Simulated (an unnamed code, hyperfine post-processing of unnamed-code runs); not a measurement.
# LiCoBO3: paramagnetic NMR shifts, part 2 of 2

Wanted: contact shifts and dipolar anisotropies of 7Li, 11B and 17O in paramagnetic LiCoBO3 at 298 K.

DFT, PBEsol+U, plane-wave PAW, default files, collinear spin, scalar-relativistic.

So far. Step 2 (Saturated spin state): Spin density in the ac plane at fractional y = 0.000, with atoms of Co and O and B within 0.2 Å of it.

## (3) One ion reversed at a time

Above the ordering point the moments are not free: their couplings set the Weiss constant, which scales every shift. Reversing one ion measures these couplings, and shows at once how much of each shift that ion sends.

input.yaml

```yaml
crystal:
  lattice:
    - [8.2334131423, 0.0, 0.0]
    - [0.0, 3.1161155001, 0.0]
    - [-4.1163543486, 0.0, 7.1328032201]
  atoms:
    - { symbol: Co, position: [0.7957635487, 0.0, 0.9888005367], spin: -2.4 }
    - { symbol: Co, position: [0.1930589481, 0.0, 0.7042980051], spin: 2.4 }
    - { symbol: Co, position: [0.5112779263, 0.0, 0.3069940789], spin: 2.4 }
    - { symbol: O, position: [0.2805002804, 0.0, 0.5267918951] }
    - { symbol: O, position: [0.973159037, 0.0, 0.2537130053] }
    - { symbol: O, position: [0.2463097798, 0.0, 0.2194804865] }
    - { symbol: O, position: [0.938862979, 0.0, 0.8602342826] }
    - { symbol: O, position: [0.6397209825, 0.0, 0.5785920311] }
    - { symbol: O, position: [0.9214250978, 0.0, 0.5611385755] }
    - { symbol: O, position: [0.6112967382, 0.5, 0.9168557464] }
    - { symbol: O, position: [0.3055855576, 0.5, 0.8887358046] }
    - { symbol: O, position: [0.5831194452, 0.5, 0.1943728783] }
    - { symbol: B, position: [0.1666661046, 0.0, 0.3333339194] }
    - { symbol: B, position: [0.5000026438, 0.5, 0.9999964757] }
    - { symbol: B, position: [0.8333305191, 0.0, 0.6666636711] }
    - { symbol: Li, position: [0.8789773025, 0.5, 0.3658013445] }
    - { symbol: Li, position: [0.4868497481, 0.5, 0.6210623881] }
    - { symbol: Li, position: [0.1342383613, 0.5, 0.0131408753] }
magnetization:
  spin_polarized: true
kpoints:
  mp_grid: { grid: [4, 8, 4] }
scf:
  lower_state_search: "off"
  occupations: { method: fermi_dirac, width: 0.02 }
hamiltonian:
  xc: pbesol
  hubbard: [{ species: Co, l: d, u_eff: 3.3 }]
output:
  efg:
    contact_densities: true
    quadrupole_moments_barn: { Co: 0.42, O: -0.02558, B: 0.04059, Li: -0.0401 }
  forces: false
```

Launch:

```sh
dft run input.yaml --threads 4 --pin off --max-ram 16384MiB --backend cpu --events-out ev --progress --plain --runs-dir out
```

What it wrote:

```text
[a pick of lines, long numbers rounded; other set-up, energy and force rows are left out]
[...]
atom   1  Co V_zz =    -1.534392   η = 0.9123   by run symmetry: allowed   C_q = -15.5826 MHz
[...]
atom   2  Co V_zz =    -1.555655   η = 0.8683   by run symmetry: allowed   C_q = -15.7985 MHz
[...]
atom   3  Co V_zz =    -1.534832   η = 0.9380   by run symmetry: allowed   C_q = -15.5871 MHz
[...]
atom   4  O  V_zz =    +6.201078   η = 0.3806   by run symmetry: allowed   C_q = -3.8355 MHz
[...]
atom   5  O  V_zz =    +6.206599   η = 0.3775   by run symmetry: allowed   C_q = -3.8389 MHz
[...]
atom   6  O  V_zz =    +6.222521   η = 0.3807   by run symmetry: allowed   C_q = -3.8488 MHz
[...]
atom   7  O  V_zz =    +4.711984   η = 0.0608   by run symmetry: allowed   C_q = -2.9145 MHz
[...]
atom   8  O  V_zz =    +4.745701   η = 0.0696   by run symmetry: allowed   C_q = -2.9353 MHz
[...]
atom   9  O  V_zz =    +4.692708   η = 0.0713   by run symmetry: allowed   C_q = -2.9025 MHz
[...]
atom  10  O  V_zz =    -7.050637   η = 0.3984   by run symmetry: allowed   C_q = +4.3610 MHz
[...]
atom  11  O  V_zz =    -7.010204   η = 0.4149   by run symmetry: allowed   C_q = +4.3360 MHz
[...]
atom  12  O  V_zz =    -7.017858   η = 0.4191   by run symmetry: allowed   C_q = +4.3407 MHz
[...]
atom  13  B  V_zz =    +2.390106   η = 0.0002   by run symmetry: allowed   C_q = +2.3458 MHz
[...]
atom  14  B  V_zz =    +2.730433   η = 0.0006   by run symmetry: allowed   C_q = +2.6798 MHz
[...]
atom  15  B  V_zz =    +2.500487   η = 0.0009   by run symmetry: allowed   C_q = +2.4541 MHz
[...]
atom  16  Li V_zz =    +0.151794   η = 0.6168   by run symmetry: allowed   C_q = -0.1472 MHz
[...]
atom  17  Li V_zz =    +0.152245   η = 0.6131   by run symmetry: allowed   C_q = -0.1476 MHz
[...]
atom  18  Li V_zz =    +0.150933   η = 0.6218   by run symmetry: allowed   C_q = -0.1463 MHz
[...]
Occupation matrices written to <dir>
```

Run time: 96 s. Hardware: 4 threads of Arm Neoverse V1, shared host; peak memory 1.6 GiB; 6.3 min of CPU time.

The parallel state has -21399.8944 eV at zero smearing. Each flip reverses one ion with all its periodic images. It gives an energy and, by half the change of the contact field, the share of that set of ions in each shift at 298 K (ppm; atoms of one site can get unlike shares):

```tsv
atom reversed	energy (eV)	change (meV)	Li	B(1)	B(2)	B(3)	O(1)	O(2)	O(3)
Co1	-21399.9193	-24.9	-101 / -6.4 / 39	731	571	345	45 / 733 / 8410	788 / 1300 / 8550	-104 / 977 / 19500
Co2	-21399.9193	-24.9	-101 / -6.5 / 38	731	571	344	46 / 734 / 8430	787 / 1300 / 8550	-103 / 975 / 19500
Co3	-21399.9193	-24.9	-101 / -6.7 / 38	732	573	345	45 / 734 / 8420	786 / 1300 / 8540	-104 / 976 / 19500
```

In mean-field theory Θ = ΔE (S + 1) / (6 S k_B), as a plain mean over the flips, not weighted by how often each ion occurs: Θ = -80 K. Couplings between an ion and its own images are missing, and in this cell images lie no farther than 1.2 times the shortest distance between magnetic ions, so couplings that may matter are lost and this Θ is not relied on. Θ = 0 is used for the shifts.

## (4) Cost against result

Spin transfer to the ligands hangs on how far the functional delocalises the open shell, so other levels show how much the fields depend on it.

Contact fields (T) with all moments parallel; times on 4 threads of Arm Neoverse V1, shared host.

```tsv
level	moment (μB)	time	Li	B(1)	B(2)	B(3)	O(1)	O(2)
PBEsol +U Co 3.3 eV	9.00	98 s	-0.0183	0.583	0.456	0.274	2.45	2.84
PBEsol +U Co 3 eV	9.00	84 s	-0.0183	0.592	0.456	0.273	2.49	2.88
LDA +U Co 3.3 eV	9.00	75 s	-0.0270	0.579	0.366	0.245	2.33	2.71
```

## (5) From fields to shifts

The shift is δ = B · g μB (S + 1) / (3 k_B (T − Θ)) with g = 2; at 298 K and Θ = 0 K one tesla gives 3757 ppm. The anisotropy is a sum over point dipoles on the Co ions, scaled alike; on atoms bound to Co, spin in their own p shell adds an anisotropy that this leaves out.

```tsv
site	nucleus	δ_iso (ppm)	with the calculated Θ	reduced anisotropy (ppm)	asymmetry
Li	7Li	-69	-54	748	0.08
B(1)	11B	2190	1730	-935	0.00
B(2)	11B	1710	1350	-129	0.01
B(3)	11B	1030	810	-1010	0.00
O(1)	17O	9200	7250	3160	0.05
O(2)	17O	10700	8390	3390	0.11
O(3)	17O	20300	16000	-2530	0.30
```

The reduced anisotropy is δ_zz − δ_iso, with zz the principal value farthest from δ_iso. The Weiss constant adds its own doubt: exchange couplings from semilocal functionals with a U can miss even their sign, and a Θ lower by 100 K would lower every shift by 25 %.

7Li MAS at 9.4 T (155.6 MHz), 60 kHz, 298 K; contact and dipolar shift alone, no orbital or quadrupolar part; lines under 1.5 % of the strongest are left out. NMR lines, with heights relative to the strongest:

```tsv
position (ppm)	label	intensity
-840.2	Li -2	3.1
-454.5	Li -1	39
-68.7	Li centre	100
317.0	Li +1	21
702.7	Li +2	10
```

11B MAS at 9.4 T (128.4 MHz), 60 kHz, 298 K; contact and dipolar shift alone, no orbital or quadrupolar part; lines under 1.5 % of the strongest are left out. NMR lines, with heights relative to the strongest:

```tsv
position (ppm)	label	intensity
94.3	B(3) -2	7.4
561.5	B(3) -1	13
1028.6	B(3) centre	51
1256.4	B(1) -2	6.4
1495.8	B(3) +1	26
1712.0	B(2) centre	100
1723.5	B(1) -1	12
1963.0	B(3) +2	2.4
2190.7	B(1) centre	56
2657.9	B(1) +1	23
3125.1	B(1) +2	1.9
```

## (6) What came out

| Quantity | Value |
| --- | --- |
| spin of Co | 1.50 |
| Weiss constant, mean field (rough, not used) | -80 K |
| 7Li contact shift at 298 K, Θ = 0 K | -69 ppm |
| 11B contact shift at 298 K, Θ = 0 K | 2190, 1710, 1030 ppm |
| 17O contact shift at 298 K, Θ = 0 K | 9200, 10700, 20300 ppm |

In words: At 298 K the Co moments shift 7Li on Li by -69 ppm, 11B on B(1) by 2190 ppm, 11B on B(2) by 1710 ppm, 11B on B(3) by 1030 ppm, 17O on O(1) by 9200 ppm and 17O on O(2) by 10700 ppm, scaled with a pure Curie law. No measured Weiss constant is at hand, and the one from single flips is too rough to scale with, so the shifts are given for a pure Curie law; each 30 K of Θ would move them by about 10 %. The calculated Θ of -80 K would multiply them by 0.79. Over the levels shown that keep the moment, the field at Li runs from -0.0270 T (LDA +U Co 3.3 eV) to -0.0183 T (PBEsol +U Co 3 eV). 1 further run of this session (trial settings, or flips that did not finish) is not shown. The shift of Li is negative: the spin density at the nucleus is opposite to the Co moments, the mark of spin polarisation outweighing delocalisation. All this holds only well above the ordering temperature and the strongest exchange, neither of which is computed. The orbital (chemical) shift and the pseudocontact shift from g anisotropy are not included. The moment is taken as spin only; Co in this state can carry an orbital part, which raises the real effective moment. For anions bound to the magnetic ion the point-dipole anisotropy lacks the spin in their own p orbitals, and their lines are broad and relax fast. On O(1) and O(2) total and valence fields differ by over a quarter of the total (by up to 0.38 times the total); that core part hangs on the functional and on the program's treatment of the cores, and where it exceeds the total neither size nor sign of the shift is settled. The dipole sum is for a spherical crystallite; bulk susceptibility, which broadens real lines, and quadrupolar couplings are left out.

[Logs are printed without paths, hosts, clocks, repeated set-up lines and the standing remarks that a program may print on its own settings, such as how far it seeks lower states.]

[Hosts, paths, dates, database ids (printed as entryN), source tags and the programs' standing remarks are cut or masked in the printed files.]
